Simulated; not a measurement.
# The substitutional impurity Ru_Al in AlN (F-43m) at charge +2, part 2 of 2

How does the lattice of AlN (F-43m) respond to Ru_Al at charge +2, and which states lie at the filling edge? The model is a cell of 54 host atoms with 1 Al taken out and 1 Ru put in.

Plane-wave PAW DFT, r2SCAN; relaxation and single points of a defect supercell at fixed charge in a uniform background.

So far: Set-up; Relaxing the atoms, r2SCAN.

## (3) Single point on the relaxed structure

Level of this step: plane-wave PAW DFT, r2SCAN; single point of a charged defect supercell on the structure relaxed with r2SCAN; PAW set soft_1.

Defect states can disperse in a cell of this size, so the energy is taken again at a 2×2×2 shifted mesh, on the relaxed structure. This run also reports how far each state near the gap is spread, and the spin density at the nuclei.

The sampling is now a 2×2×2 shifted mesh.

File qp2_M3.point/input.yaml:

```yaml
crystal:
  checkpoint: "../qp2_M3.relax.run"
  host: checkpoint
total_charge: 2
basis:
  ecutwfc: 500
  xc_grid: 2
hamiltonian:
  xc: r2scan
  pseudopotentials: { kind: paw, paw: { folder: soft_1 } }
kpoints:
  mp_grid: { grid: [2, 2, 2], shift: [0.5, 0.5, 0.5] }
magnetization:
  spin_polarized: true
  initial_magnetization: 3
  spin_locking: { lock_magnetization: hard }
scf:
  occupations: { method: fermi_dirac, width: 0.01 }
  max_iter: 100
output:
  forces: true
  eigenvalues: true
  charged_corrections:
    epsilon: 4.64
    static_epsilon: 8.51
    defect_position: [0.333333, 0.666667, 0.666667]
  eigenstates: { localisation: true }
  populations: true
  efg: {}
checkpoint:
  read: "../qp2_M3.relax.run"
  write: "../qp2_M3.point.run"
  compress: false
  write_wavefunctions: false
  write_every: 100000
```

Launch:

```sh
$ dft run input.yaml --threads 4 --pin off --max-ram 7536MiB --backend cpu --events-out ev --progress --plain --runs-dir out
```

Numbers of over 12 decimals in the logs are rounded to 6 here.

The log of the run:

```text
[...]
crystal.checkpoint: the structure is that of <dir>, a `relax` run, at its step 7: its result, under r2scan at a charge of 2 e; 54 atoms read, 1 with a starting moment; crystal.structure_sha256 for this input is
Ru: output.efg is read without spin–orbit coupling, which moves field gradients at and beside such atoms by some per cent and up to a factor of two; PAW files take it under magnetization.noncollinear and magnetization.spin_orbit
[...]
Crystal: 54 atoms, lattice volume = 563.102 Å³
Basis set: ecut = 500 eV, 14331 PW (Γ), exchange–correlation on 144×144×144 points (8 copies of the dense FFT grid, shifted against one another)
Bands: 169, of which v1, the nominal top of the filled ones, is band 114 counted from 1 (113 counted from 0)
Symmetry: 1 space group operations
[...]
k-points: 4 of 8 (time reversal used)
[...]
Stability of the state it starts from, as read at its close in the collinear treatment: not read, because the mixer in use, unlike msr1, does not test its closes by its own steps (another_mixer); its run was given moments
Starting moments: Σ|m| = 3 μB on 1 of 54 sites; this step starts from the density that it was given
[...]
SCF iter  10: F=-30428.789403 eV  HF=-30428.789403 eV  |F-HF|=4.84e-9  |Δ(HF+E_count)|=   6.43e-8  Δρ=2.87e-6 (↑2.87e-6 ↓2.13e-6)  dr2=7.88e-8  dr2_τ=1.05e-9  dr2_m=2.61e-9  M=3.000 μB ∫|m|=3.138 μB  ethr=4.41e-11  ⟨swp⟩=13.5  Hψ=7182  notcnv=0
SCF 1 converged in 10 iterations: F = -30428.789403 eV  dr2 = 7.88e-8
[...]
this state was not tested for a lower state beside it, because the mixer in use, unlike msr1, does not test its closes by its own steps (another_mixer; see scf.mixing.algorithm and scf.lower_state_search)
SCF converged after 10 iterations
Magnetization: 3.0000 μB (115.0000 up, 112.0000 down)
Absolute magnetization: 3.1415 μB (∫|ρ↑−ρ↓|, with the PAW one-centre terms)
[...]
Per-site moments (μB) at R_I (Å): [(3.877494293763184e-5, 0.777640), (-0.0001487, 0.775362), (7.7868040962997e-5, 0.776702), [... 51 left out ...]
Free energy (F): -30428.789403 eV
[...]
Internal energy: -30428.789403 eV  (E = F + TS)
E sigma→0 (E₀):  -30428.789403 eV
Entropy (-TS):   -0.000000 eV (-0.000 meV/atom)
Fermi energy:    8.602749 (↑ 8.779636, ↓ 7.806910) eV
[...]
--- Forces (eV/Å), atoms counted from 1 ---
  atom   1  Al     0.03734003     0.03631806     0.03644701
  atom   2  N     -0.04430186    -0.04112023    -0.04108742
  [... 2 atoms left out ...]
  atom   5  Al     0.06630778    -0.00433820    -0.01316812
  [... 7 atoms left out ...]
  atom  13  Al     0.06697258    -0.01871512    -0.00562426
  [... 4 atoms left out ...]
  atom  18  N     -0.20682826     0.02881550     0.01555950
  [... 4 atoms left out ...]
  atom  23  Al     0.02749179     0.01265491     0.02545180
  [... 6 atoms left out ...]
  atom  30  N      0.02585987    -0.21130112     0.02091219
  atom  31  Al     0.02836100     0.02194900     0.01203613
  [... 2 atoms left out ...]
  atom  34  N      0.01805141     0.02644456    -0.20337525
  atom  35  Ru     0.09969891     0.08674392     0.09433168
  atom  36  N     -0.03028801    -0.03701644    -0.03096753
  [... 16 atoms left out ...]
  atom  53  Al     0.01442053     0.02542920     0.02670829
  [... 1 atom left out ...]
  max |Σ_I F_I| component: 1.52e-2 eV/Å
--- PAW observables at the nuclei: V_zz in 10²¹ V/m², potentials from the cell's mean, atoms counted from 1 ---
  [... 8 lines on atoms farther from the defect left out ...]
  atom   5  Al V_zz =    +2.642244   η = 0.0817   by run symmetry: allowed
            electrostatic potential = -1231.028200 V   contact ρ = 10108.226102 e/Å³   contact ρ_s (e/Å³): all electrons +0.103675, valence +0.097235
  [... 14 lines on atoms farther from the defect left out ...]
  atom  13  Al V_zz =    +2.642197   η = 0.0857   by run symmetry: allowed
[...]
atom  18  N  V_zz =    +4.548913   η = 0.3358   by run symmetry: allowed
[...]
atom  23  Al V_zz =    +1.392889   η = 0.0792   by run symmetry: allowed
[...]
atom  30  N  V_zz =    +4.484147   η = 0.3432   by run symmetry: allowed
[...]
atom  31  Al V_zz =    +1.411717   η = 0.0669   by run symmetry: allowed
[...]
atom  34  N  V_zz =    +4.561471   η = 0.3344   by run symmetry: allowed
[...]
atom  35  Ru V_zz =   -24.510114   η = 0.0364   by run symmetry: allowed
[...]
atom  36  N  V_zz =    +0.776734   η = 0.0231   by run symmetry: allowed
[...]
atom  53  Al V_zz =    +1.409087   η = 0.0671   by run symmetry: allowed
[...]
--- Charged-cell corrections in eV (Makov–Payne, q = +2.000 e, ε = 4.640 of the electrons, 8.510 with the ions) ---
[...]
E_corr1          = +2.170906  (monopole, q²α_M/2εL)
  F Makov-Payne    = n/a  (the rows are of the electrons' constant alone; dft place-levels tells what screens the charge)
[...]
--- Band table (eV; the first three rows and the last of 8) ---
[...]
[... further k-points left out ...]
--- Löwdin populations: 54 sites ---
  site symbol       q [e]    m [muB]
     0     Al      1.8643    -0.0004
     1      N      6.0341    -0.0001
  [... 2 atoms left out ...]
     4     Al      1.8799     0.0078
  [... 7 atoms left out ...]
    12     Al      1.8800     0.0078
  [... 4 atoms left out ...]
    17      N      5.7844     0.1537
  [... 4 atoms left out ...]
    22     Al      1.8829     0.0071
  [... 6 atoms left out ...]
    29      N      5.7879     0.1581
    30     Al      1.8831     0.0066
  [... 2 atoms left out ...]
    33      N      5.7835     0.1526
    34     Ru     14.6093     1.8435
    35      N      5.9249     0.3872
  [... 16 atoms left out ...]
    52     Al      1.8831     0.0067
  [... 1 atom left out ...]
  spilling = 0.007538 (of n_electrons = 227.000000)
```

Run time: 1.8 min. Hardware: 4 threads of Arm Neoverse V1, shared host; peak memory 3.1 GiB.

Under r2SCAN at a 2×2×2 shifted mesh the largest force component on this structure is 0.21 eV/Å, so it isn't at rest in these settings.

From eigenstates.tsv, first k-point; energies on the run's zero. The participation number counts the atoms that a state is spread over, of 54; bands count from 0.

```csv
spin,band,energy (eV),occupation,participation,largest share on,share
down,106,6.679,1.00,24.3,N10,0.10
down,107,6.709,1.00,26.4,N44,0.06
down,108,6.800,1.00,27.7,N38,0.06
down,109,6.800,1.00,27.7,N38,0.06
down,110,7.045,1.00,23.5,N44,0.08
down,111,7.045,1.00,23.5,N40,0.08
down,112,8.575,0.00,2.9,Ru35,0.57
down,113,8.577,0.00,3.0,Ru35,0.56
down,114,9.840,0.00,4.4,Ru35,0.43
down,115,9.848,0.00,4.4,Ru35,0.43
down,116,10.061,0.00,4.3,Ru35,0.44
up,109,6.773,1.00,26.0,N10,0.07
up,110,7.029,1.00,23.4,N2,0.09
up,111,7.029,1.00,23.4,N40,0.09
up,112,7.061,1.00,10.7,Ru35,0.24
up,113,7.061,1.00,10.7,Ru35,0.24
up,114,8.602,1.00,4.6,Ru35,0.38
up,115,9.299,0.00,4.6,Ru35,0.40
up,116,9.299,0.00,4.6,Ru35,0.40
up,117,12.174,0.00,45.2,Ru35,0.05
up,118,12.335,0.00,48.3,N10,0.04
up,119,12.372,0.00,46.3,Al9,0.04
```

Under r2SCAN at the first k-point of a 2×2×2 shifted mesh, the highest filled state is spin up, spread over 5 of 54 atoms, and the lowest empty one, 0.03 eV below it, is spin down, spread over 3 of 54 atoms.

Löwdin populations of the atoms near the centre, and their excess over far atoms of the same element, which can also hold differences between inequivalent host sites (the log counts sites from 0):

```csv
atom,distance from the centre (Å),electrons,excess
Ru35,0.08,14.609,-
N18,1.92,5.784,-0.246
N34,1.93,5.783,-0.247
N30,1.93,5.788,-0.243
N36,1.95,5.925,-0.106
Al31,3.13,1.883,0.019
Al23,3.13,1.883,0.018
Al53,3.13,1.883,0.019
```

The largest moments in the atoms' spheres: Ru35 1.33, N36 0.26, N30 0.12, N18 0.12, N34 0.11, N24 0.02 μB.

Isotropic hyperfine couplings from the contact spin densities (Fermi contact term with core polarisation, no dipolar part), the largest:

```csv
atom,isotope,distance from the centre (Å),contact spin density (e/Å³),A (MHz)
Ru35,101Ru,0.08,-4.89,55.7
N36,14N,1.95,0.933,14.9
Al33,27Al,3.15,0.189,10.9
Al17,27Al,3.15,0.189,10.9
Al29,27Al,3.15,0.187,10.8
Al21,27Al,3.15,0.104,6.0
Al5,27Al,3.14,0.104,6.0
Al51,27Al,3.15,0.101,5.8
Al47,27Al,3.15,0.101,5.8
Al13,27Al,3.14,0.100,5.8
```

From the caveats of place-levels on the r2SCAN run of this state at a 2×2×2 shifted mesh, each cut to its opening words:

- charge +2 (3 μB): it parts from the run that its charge is read beside by 2 carriers, of which the mean alone is read, by its potential at epsilon 4.64, taken for that of held [...]
- charge +2 (3 μB): its alignment with the host at atomic sites is doubtful: the mean over the far sites moves by -0.1701 eV from their farther parts to their nearer, more than [...]
- charge +2 (3 μB): its moments are held at its close (magnetization.spin_locking), by a field of 0.028 eV a Bohr magneton, and its energy and levels are of the state that this [...]
- charge +2 (3 μB): flagged: stability check not made

## (4) What came out

```
charge                                                                 : +2
total moment                                                           : 3.00 μB, locked in the input
energy over the lowest state of this charge, uncorrected               : 0.76 eV
energy gained in the first finished relaxation of this state as set up : 2.13 eV, from the randomly displaced start
largest displacement from the ideal sites                              : 0.08 Å
neighbours of Ru35                                                     : N 1.90, N 1.90, N 1.90, N 2.03, Al 3.09, Al 3.09, Al 3.09 Å
correction by place-levels, image charge and alignment (r2SCAN)        : 1.83 eV
move of Ru35 off its site                                              : 0.08 Å
highest filled state at the first k-point                              : spin up, spread over 5 of 54 atoms
lowest empty state at the first k-point                                : 0.03 eV below it, spin down, spread over 3 of 54 atoms
largest moment in an atom's sphere                                     : 1.33 μB on Ru35
```

In words: At charge +2 the cell relaxes by 2.13 eV from its start (a figure that depends in part on that start) in its first finished relaxation; after the last one (r2SCAN) atoms stand up to 0.08 Å from the ideal sites; at the first k-point the highest filled state is spread over 5 of 54 atoms and the lowest empty one lies 0.03 eV below it. place-levels (r2SCAN) holds charge +2 at 1 μB (lowest) and 3 μB (0.79 eV over the lowest), and puts (+2/+1) at 0.62 eV above the valence top, with a gap of 3.92 eV. Another run of this charge, with another spin or start, lies 0.76 eV lower under r2SCAN at a 2×2×2 shifted mesh, so this is not the ground state. The energy fell by 2.133 eV from the randomly displaced start; against the sites as typed, Al29 ends farthest off, by 0.08 Å, once the mean shift is taken out. Keep in mind: r2SCAN makes the gap too small and tends to spread out bound carriers; spin–orbit coupling, which can matter with heavy atoms, is left out; force components of up to 0.21 eV/Å remain in a run at the final settings.

[Logs are printed without paths, hosts, clocks, repeated set-up lines and the standing remarks that a program may print on its own settings, such as how far it seeks lower states.]

[Hosts, paths, dates, database ids (printed as entryN), source tags and the programs' standing remarks are cut or masked in the printed files.]

[A defect's name tells the site on which it was built; relaxed atoms can leave that site.]

[For some hosts the program warned that the k-mesh of the response run may be too coarse for force constants and the static dielectric constant; such warnings are not shown here.]
